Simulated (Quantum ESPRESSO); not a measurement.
# Beryllium (P6_3/mmc): functionals and potentials for phonons, part 3 of 4

How much do the vibrations of Beryllium (P6_3/mmc) move from one level of theory to another?

Quantum ESPRESSO 7.5; DFT LDA, scalar-relativistic, plane waves, PseudoDojo norm-conserving pseudopotentials.

So far. Step 9 (Linear response at Γ, PBE, PseudoDojo NC): The acoustic modes at Γ come out as far as 34.8 cm⁻¹ from zero, where they should vanish, a sizeable error of basis and grid. Step 10 (Modes with the sum rule, PBE, PseudoDojo NC): With PBE and PseudoDojo NC the highest optical mode lies at 686 cm⁻¹, -3.1 % from the first level, in a cell 5.3 % larger.

**11. Check by a frozen phonon, PBE, PseudoDojo NC**

Level of this step: DFT PBE, scalar-relativistic, plane waves, PseudoDojo norm-conserving pseudopotentials (Quantum ESPRESSO).

The atoms are moved along one mode, by 0.015 Å at most in any Cartesian component, and the restoring forces give its frequency without the response code: a check of the response kernel of this functional.

Input file frozen.in:

```
&control
   calculation = 'scf'
   prefix = 'x'
   outdir = './tmp'
   pseudo_dir = './pseudo'
   tprnfor = .true.
/
&system
   ibrav = 0
   nat = 2
   ntyp = 1
   ecutwfc = 88.0
   occupations = 'smearing'
   smearing = 'mv'
   degauss = 0.02
/
&electrons
   conv_thr = 1.0d-11
   mixing_beta = 0.7
   electron_maxstep = 100
/
ATOMIC_SPECIES
 Be      9.0122  Be.upf
CELL_PARAMETERS angstrom
     2.265894162    0.000000000    0.000000000
    -1.132947081    1.962321906    0.000000000
     0.000000000    0.000000000    3.580527645
ATOMIC_POSITIONS crystal
 Be     0.333333333   0.666666667   0.254189327
 Be     0.666666667   0.333333333   0.745810673
K_POINTS automatic
 20 20 10 0 0 0
```

Started as:

```console
> OMP_NUM_THREADS=1 mpirun -n 4 pw.x -nk 4 -in frozen.in > frozen.out
```

The program printed:

```text
[banner, memory and clock lines left out]
Program PWSCF v.7.5

     Message from routine setup:
     using ibrav=0 with symmetry is DISCOURAGED, use correct ibrav instead

     G-vector sticks info

     bravais-lattice index     =            0
     lattice parameter (alat)  =       4.2819  a.u.
     unit-cell volume          =     107.4369 (a.u.)^3
     number of atoms/cell      =            2
     number of atomic types    =            1
     number of electrons       =         8.00
     number of Kohn-Sham states=            8
     kinetic-energy cutoff     =      88.0000  Ry
     charge density cutoff     =     352.0000  Ry
     scf convergence threshold =      1.0E-11
     mixing beta               =       0.7000
     number of iterations used =            8  plain     mixing
     Exchange-correlation= PBE
                           (   1   4   3   4   0   0   0)

     celldm(1)=   4.281919  celldm(2)=   0.000000  celldm(3)=   0.000000
     celldm(4)=   0.000000  celldm(5)=   0.000000  celldm(6)=   0.000000

     crystal axes: (cart. coord. in units of alat)
               a(1) = (   1.000000   0.000000   0.000000 )
               a(2) = (  -0.500000   0.866025   0.000000 )
               a(3) = (   0.000000   0.000000   1.580183 )

     reciprocal axes: (cart. coord. in units 2 pi/alat)
               b(1) = (  1.000000  0.577350 -0.000000 )
               b(2) = (  0.000000  1.154701  0.000000 )
               b(3) = (  0.000000 -0.000000  0.632838 )

     PseudoPot. # 1 for Be read from file:
     ./pseudo/Be.upf
     Pseudo is Norm-conserving, Zval =  4.0
     Using radial grid of 1358 points,  4 beta functions with:
                l(1) =   0
                l(2) =   0
                l(3) =   1
                l(4) =   1

     atomic species   valence    mass     pseudopotential
     Be                4.00     9.01220     Be( 1.00)

     12 Sym. Ops., with inversion, found

   Cartesian axes

     site n.     atom                  positions (alat units)
         1        Be     tau(   1) = (  -0.0000000   0.5773503   0.4016657  )
         2        Be     tau(   2) = (   0.5000000   0.2886751   1.1785174  )

     number of k points=   396  Marzari-Vanderbilt smearing, width (Ry)=  0.0200

     Number of k-points >= 100: set verbosity='high' to print them.

     Dense  grid:    11963 G-vectors     FFT dimensions: (  25,  25,  45)

     Initial potential from superposition of free atoms

     starting charge       7.9996, renormalised to       8.0000
     Starting wfcs are    4 randomized atomic wfcs +    4 random wfcs

     per-process dynamical memory:    29.8 Mb

     Self-consistent Calculation

     iteration #  1     ecut=    88.00 Ry     beta= 0.70
     Davidson diagonalization with overlap
     ethr =  1.00E-02,  avg # of iterations =  6.6

     Threshold (ethr) on eigenvalues was too large:
     Diagonalizing with lowered threshold

     Davidson diagonalization with overlap
     ethr =  4.30E-05,  avg # of iterations =  3.6

     total energy              =     -55.81865662 Ry
     estimated scf accuracy    <       0.00342431 Ry

     iteration #  2     ecut=    88.00 Ry     beta= 0.70
     Davidson diagonalization with overlap
     ethr =  4.28E-05,  avg # of iterations =  1.0

     total energy              =     -55.81879644 Ry
     estimated scf accuracy    <       0.00030823 Ry

     iteration #  3     ecut=    88.00 Ry     beta= 0.70
     Davidson diagonalization with overlap
     ethr =  3.85E-06,  avg # of iterations =  2.3

     total energy              =     -55.81883635 Ry
     estimated scf accuracy    <       0.00005224 Ry

     iteration #  4     ecut=    88.00 Ry     beta= 0.70
     Davidson diagonalization with overlap
     ethr =  6.53E-07,  avg # of iterations =  1.3

     total energy              =     -55.81884541 Ry
     estimated scf accuracy    <       0.00000004 Ry

     iteration #  5     ecut=    88.00 Ry     beta= 0.70
     Davidson diagonalization with overlap
     ethr =  5.44E-10,  avg # of iterations =  2.6

     total energy              =     -55.81884545 Ry
     estimated scf accuracy    <          9.3E-10 Ry

     iteration #  6     ecut=    88.00 Ry     beta= 0.70
     Davidson diagonalization with overlap
     ethr =  1.16E-11,  avg # of iterations =  1.7

     total energy              =     -55.81884545 Ry
     estimated scf accuracy    <          8.3E-11 Ry

     iteration #  7     ecut=    88.00 Ry     beta= 0.70
     Davidson diagonalization with overlap
     ethr =  1.04E-12,  avg # of iterations =  1.1

     End of self-consistent calculation

     Number of k-points >= 100: set verbosity='high' to print the bands.

     the Fermi energy is     8.6522 ev

!    total energy              =     -55.81884545 Ry
     estimated scf accuracy    <          1.3E-13 Ry
     smearing contrib. (-TS)   =       0.00012108 Ry
     internal energy E=F+TS    =     -55.81896653 Ry

     The total energy is F=E-TS. E is the sum of the following terms:
     one-electron contribution =     -29.95671719 Ry
     hartree contribution      =       8.42981462 Ry
     xc contribution           =      -9.80710169 Ry
     ewald contribution        =     -24.48496227 Ry

     convergence has been achieved in   7 iterations

     Forces acting on atoms (cartesian axes, Ry/au):

     atom    1 type  1   force =     0.00000000    0.00000000   -0.00912245
     atom    2 type  1   force =     0.00000000    0.00000000    0.00912245

     Total force =     0.012901     Total SCF correction =     0.000001

     XML data file, charge density, pseudopotentials, collected wavefunctions
```

Elapsed: 15 s, on 4 MPI ranks of Intel Xeon at 2.70GHz, shared host.

Read from the output:

* frequency from the forces: 686.9 cm⁻¹
* frequency from linear response: 686.2 cm⁻¹

The forces give 686.9 cm⁻¹ against 686.2 cm⁻¹ from linear response after the sum rule.

**12. Check by a frozen phonon, PBE, PseudoDojo NC**

The atoms are moved along one mode, by 0.015 Å at most in any Cartesian component, and the restoring forces give its frequency without the response code: a check of the response kernel of this functional.

frozen.in, as its differences from that of step 11:

```diff
@@ -28,4 +28,4 @@
 ATOMIC_POSITIONS crystal
- Be     0.333333333   0.666666667   0.254189327
- Be     0.666666667   0.333333333   0.745810673
+ Be     0.339953237   0.666666667   0.250000000
+ Be     0.660046763   0.333333333   0.750000000
 K_POINTS automatic
```

The program printed:

```text
[banners, grids, parts of the stress and lines that vanish by symmetry left out]
[banner, memory and clock lines left out]
Program PWSCF v.7.5

[...]
kinetic-energy cutoff     =      88.0000  Ry
     charge density cutoff     =     352.0000  Ry
     scf convergence threshold =      1.0E-11
[...]
Exchange-correlation= PBE
                           (   1   4   3   4   0   0   0)
[...]
4 Sym. Ops., with inversion, found ( 2 have fractional translation)
[...]
number of k points=  1212  Marzari-Vanderbilt smearing, width (Ry)=  0.0200
[...]
End of self-consistent calculation
[...]
the Fermi energy is     8.6573 ev
!    total energy              =     -55.81898665 Ry
[...]
convergence has been achieved in   6 iterations
[...]
atom    1 type  1   force =    -0.00413273    0.00013997    0.00000000
     atom    2 type  1   force =     0.00413273   -0.00013997    0.00000000
     Total force =     0.005848     Total SCF correction =     0.000000

     XML data file, charge density, pseudopotentials, collected wavefunctions
```

It took 41 s on 4 MPI ranks.

This step gave:

| Quantity | Value |
| --- | --- |
| frequency from the forces | 462.3 cm⁻¹ |
| frequency from linear response | 462.7 cm⁻¹ |

The forces give 462.3 cm⁻¹ against 462.7 cm⁻¹ from linear response after the sum rule.

**13. Relaxing the cell and atoms, PBEsol, PseudoDojo NC**

The potential files change with the level, under the same file names as before.

This step: DFT PBEsol, scalar-relativistic, plane waves, PseudoDojo norm-conserving pseudopotentials (Quantum ESPRESSO 7.5).

Input file relax.in:

```
&control
   calculation = 'vc-relax'
   prefix = 'x'
   outdir = './tmp'
   pseudo_dir = './pseudo'
   tprnfor = .true.
   tstress = .true.
   forc_conv_thr = 2.0d-05
   etot_conv_thr = 1.0d-07
   nstep = 40
/
&system
   ibrav = 0
   nat = 2
   ntyp = 1
   ecutwfc = 106
   occupations = 'smearing'
   smearing = 'mv'
   degauss = 0.02
/
&electrons
   conv_thr = 1.0d-11
   mixing_beta = 0.7
   electron_maxstep = 100
/
&ions
/
&cell
   press_conv_thr = 0.2
/
ATOMIC_SPECIES
 Be      9.0122  Be.upf
CELL_PARAMETERS angstrom
     2.225536819    0.000000000    0.000000000
    -1.112768410    1.927371422    0.000000000
     0.000000000    0.000000000    3.523936857
ATOMIC_POSITIONS crystal
 Be     0.333333333   0.666666667   0.250000000
 Be     0.666666667   0.333333333   0.750000000
K_POINTS automatic
 18 18 10 0 0 0
```

Started as:

```console
> OMP_NUM_THREADS=1 mpirun -n 4 pw.x -nk 4 -in relax.in > relax.out
```

The program printed:

```text
[banners, grids, parts of the stress and lines that vanish by symmetry left out]
[banner, memory and clock lines left out]
Program PWSCF v.7.5

[...]
kinetic-energy cutoff     =     106.0000  Ry
     charge density cutoff     =     424.0000  Ry
     scf convergence threshold =      1.0E-11
[...]
energy convergence thresh.=      1.0E-07
     force convergence thresh. =      2.0E-05
     press convergence thresh. =      2.0E-01
     Exchange-correlation= PBESOL
                           (   1   4  10   8   0   0   0)
[...]
24 Sym. Ops., with inversion, found (12 have fractional translation)
[...]
number of k points=   222  Marzari-Vanderbilt smearing, width (Ry)=  0.0200
[...]
End of self-consistent calculation
[...]
the Fermi energy is     9.3786 ev
!    total energy              =     -55.53066488 Ry
[...]
number of k points=   222  Marzari-Vanderbilt smearing, width (Ry)=  0.0200
[...]
c_bands:  1 eigenvalues not converged
     c_bands:  1 eigenvalues not converged
     c_bands:  1 eigenvalues not converged
     c_bands:  2 eigenvalues not converged
     c_bands:  1 eigenvalues not converged
     c_bands:  1 eigenvalues not converged
     c_bands:  1 eigenvalues not converged
[...]
End of self-consistent calculation
[...]
the Fermi energy is     8.9671 ev
!    total energy              =     -55.53143314 Ry
[...]
convergence has been achieved in   7 iterations
[...]
atom    1 type  1   force =    -0.00000000   -0.00000000    0.00000000
     atom    2 type  1   force =     0.00000000    0.00000000   -0.00000000
     Total force =     0.000000     Total SCF correction =     0.000000
[...]
total   stress  (Ry/bohr**3)                   (kbar)     P=       -0.07
[...]
XML data file, charge density, pseudopotentials, collected wavefunctions
```

The job ended after 66 s (4 MPI ranks; 4.4 min of CPU time).

Step by step:

```csv
step,energy less that of the first step (eV),largest force (eV/Å),pressure (GPa),volume (Å³)
1,0.0000,0.0000,5.43,15.12
2,-0.0093,0.0000,1.68,15.54
3,-0.0104,0.0000,0.08,15.74
4,-0.0104,0.0000,0.00,15.75
5,-0.0104,0.0000,-0.01,15.75
6,-0.0105,0.0000,-0.01,15.75
```

```csv
"conventional cell, symmetrised",before,after,change
a (Å),2.226,2.257,+1.4 %
b (Å),2.226,2.257,+1.4 %
c (Å),3.524,3.570,+1.3 %
volume (Å³/atom),7.56,7.87,+4.2 %
```

Final coordinates:

```xyz
2
Lattice="2.2569 0.0000 0.0000 -1.1285 1.9546 0.0000 0.0000 0.0000 3.5700" Properties=species:S:1:pos:R:3 pbc="T T T"
Be    0.0000    1.3030    0.8925
Be    1.1285    0.6515    2.6775
```

Numbers from this step:

```
volume per atom : 7.874 Å³
pressure        : -0.006667 GPa
```

The volume changes by +4.2 % from the cell with which this run began.

**14. Self-consistent run for the response, PBEsol, PseudoDojo NC**

Input file scf.in:

```
&control
   calculation = 'scf'
   prefix = 'x'
   outdir = './tmp'
   pseudo_dir = './pseudo'
   tprnfor = .true.
   tstress = .true.
/
&system
   ibrav = 0
   nat = 2
   ntyp = 1
   ecutwfc = 88.0
   occupations = 'smearing'
   smearing = 'mv'
   degauss = 0.02
/
&electrons
   conv_thr = 1.0d-12
   mixing_beta = 0.7
   electron_maxstep = 100
/
ATOMIC_SPECIES
 Be      9.0122  Be.upf
CELL_PARAMETERS angstrom
     2.256925771    0.000000000    0.000000000
    -1.128462886    1.954555053    0.000000000
     0.000000000    0.000000000    3.569957872
ATOMIC_POSITIONS crystal
 Be     0.333333333   0.666666667   0.250000000
 Be     0.666666667   0.333333333   0.750000000
K_POINTS automatic
 20 20 10 0 0 0
```

Started as:

```console
> OMP_NUM_THREADS=1 mpirun -n 4 pw.x -nk 4 -in scf.in > scf.out
```

The program printed:

```text
[banners, grids, parts of the stress and lines that vanish by symmetry left out]
[banner, memory and clock lines left out]
Program PWSCF v.7.5

[...]
kinetic-energy cutoff     =      88.0000  Ry
     charge density cutoff     =     352.0000  Ry
     scf convergence threshold =      1.0E-12
[...]
Exchange-correlation= PBESOL
                           (   1   4  10   8   0   0   0)
[...]
24 Sym. Ops., with inversion, found (12 have fractional translation)
[...]
number of k points=   264  Marzari-Vanderbilt smearing, width (Ry)=  0.0200
[...]
End of self-consistent calculation
[...]
the Fermi energy is     8.7320 ev
!    total energy              =     -55.53147707 Ry
[...]
convergence has been achieved in   7 iterations
[...]
atom    1 type  1   force =     0.00000000    0.00000000    0.00000000
     atom    2 type  1   force =     0.00000000   -0.00000000    0.00000000
     Total force =     0.000000     Total SCF correction =     0.000000
[...]
total   stress  (Ry/bohr**3)                   (kbar)     P=        0.11
[...]
XML data file, charge density, pseudopotentials, collected wavefunctions
```

Elapsed: 14 s, on 4 MPI ranks; 52 s of CPU time.

This step gave:

```
pressure : 0.01100 GPa
```

**15. Zone-centre response, PBEsol, PseudoDojo NC**

It starts from a fresh copy of the ground state of step 14.

Input file ph.in:

```
phonons
&inputph
   prefix = 'x'
   outdir = './tmp'
   fildyn = 'g.dyn'
   tr2_ph = 1.0d-18
   alpha_mix(1) = 0.4
   nmix_ph = 8
/
0.000000000000 0.000000000000 0.000000000000
```

Started as:

```console
> OMP_NUM_THREADS=1 mpirun -n 4 ph.x -nk 4 -in ph.in > ph.out
```

The program printed:

```text
[banners, grids, parts of the stress and lines that vanish by symmetry left out]
[banner, memory and clock lines left out]
Program PHONON v.7.5

[...]
Exchange-correlation= PBESOL
                           (   1   4  10   8   0   0   0)
[...]
kinetic-energy cut-off    =      88.0000  Ry
     charge density cut-off    =     352.0000  Ry
     convergence threshold     =      1.0E-18
[...]
Exchange-correlation= PBESOL
                           (   1   4  10   8   0   0   0)
[...]
q = (   0.0000000   0.0000000   0.0000000 )
     25 Sym.Ops. (with q -> -q+G )
     G cutoff =  162.1867  (  11819 G-vectors)     FFT grid: ( 25, 25, 48)
     number of k points=   264  Marzari-Vanderbilt smearing, width (Ry)=  0.0200
[...]
Mode symmetry, D_6h(6/mmm) point group:
[...]
Representation #   1 mode #   1
[...]
End of self-consistent calculation
     Convergence has been achieved
     Representation #   2 modes #   2   3
[...]
End of self-consistent calculation
     Convergence has been achieved
     Representation #   3 mode #   4
[...]
End of self-consistent calculation
     Convergence has been achieved
     Representation #   4 modes #   5   6
[...]
End of self-consistent calculation
     Convergence has been achieved
[...]
q = (    0.000000000   0.000000000   0.000000000 )
[...]
freq (    1) =      -0.758166 [THz] =     -25.289680 [cm-1]
     freq (    2) =       0.073600 [THz] =       2.455029 [cm-1]
     freq (    3) =       0.073600 [THz] =       2.455029 [cm-1]
     freq (    4) =      13.940408 [THz] =     465.001965 [cm-1]
     freq (    5) =      13.940408 [THz] =     465.001965 [cm-1]
     freq (    6) =      20.790984 [THz] =     693.512592 [cm-1]
[...]
Mode symmetry, D_6h(6/mmm) point group:
     freq (   1-   1) =        -25.3  [cm-1]   --> A_2u            I
     freq (   2-   3) =          2.5  [cm-1]   --> E_1u            I
     freq (   4-   5) =        465.0  [cm-1]   --> E_2g            R
     freq (   6-   6) =        693.5  [cm-1]   --> B_1g
```

Wall time 77 s (4 MPI ranks); 5.1 min of CPU time.

This step gave:

* largest acoustic frequency at the zone centre before the sum rule: -25.29 cm⁻¹
* highest optical zone-centre mode (no LO-TO term): 693.5 cm⁻¹
* lowest optical zone-centre mode: 465 cm⁻¹

The acoustic modes at Γ come out as far as 25.3 cm⁻¹ from zero, where they should vanish, a sizeable error of basis and grid or of the response kernel of this functional.

**16. Zone-centre analysis, PBEsol, PseudoDojo NC**

Input file dynmat.in:

```
&input
   fildyn = 'g.dyn'
   asr = 'crystal'
   fileig = 'dynmat.eig'
/
```

Started as:

```console
> dynmat.x -in dynmat.in > dynmat.out
```

The program printed:

```text
[banner, memory and clock lines left out]
Program DYNMAT v.7.5

     Reading Dynamical Matrix from file g.dyn
     ...Force constants read
     ...epsilon and Z* not read (not found on file)
     Acoustic Sum Rule: || Z*(ASR) - Z*(orig)|| =    0.000000E+00
     Acoustic Sum Rule: ||dyn(ASR) - dyn(orig)||=    4.362887E-04
     A direction for q was not specified:TO-LO splitting will be absent

     Polarizability (A^3 units)
     multiply by 1.000000 for Clausius-Mossotti correction
         0.000000    0.000000    0.000000
         0.000000    0.000000    0.000000
         0.000000    0.000000    0.000000

     IR activities are in (D/A)^2/amu units

# mode   [cm-1]    [THz]      IR
    1     -0.00   -0.0000    0.0000
    2      0.00    0.0000    0.0000
    3      0.00    0.0000    0.0000
    4    465.00   13.9404    0.0000
    5    465.00   13.9404    0.0000
    6    693.51   20.7910    0.0000
```

Elapsed: 0.7 s, on 1 thread.

(Part 3 of 4 ends here.)

[Host names and launcher messages were left out of these logs when they were recorded.]

[Logs are printed without paths, hosts, clocks, repeated set-up lines and the standing remarks that a program may print on its own settings, such as how far it seeks lower states.]

[Hosts, paths, dates, database ids (printed as entryN), source tags and the programs' standing remarks are cut or masked in the printed files.]
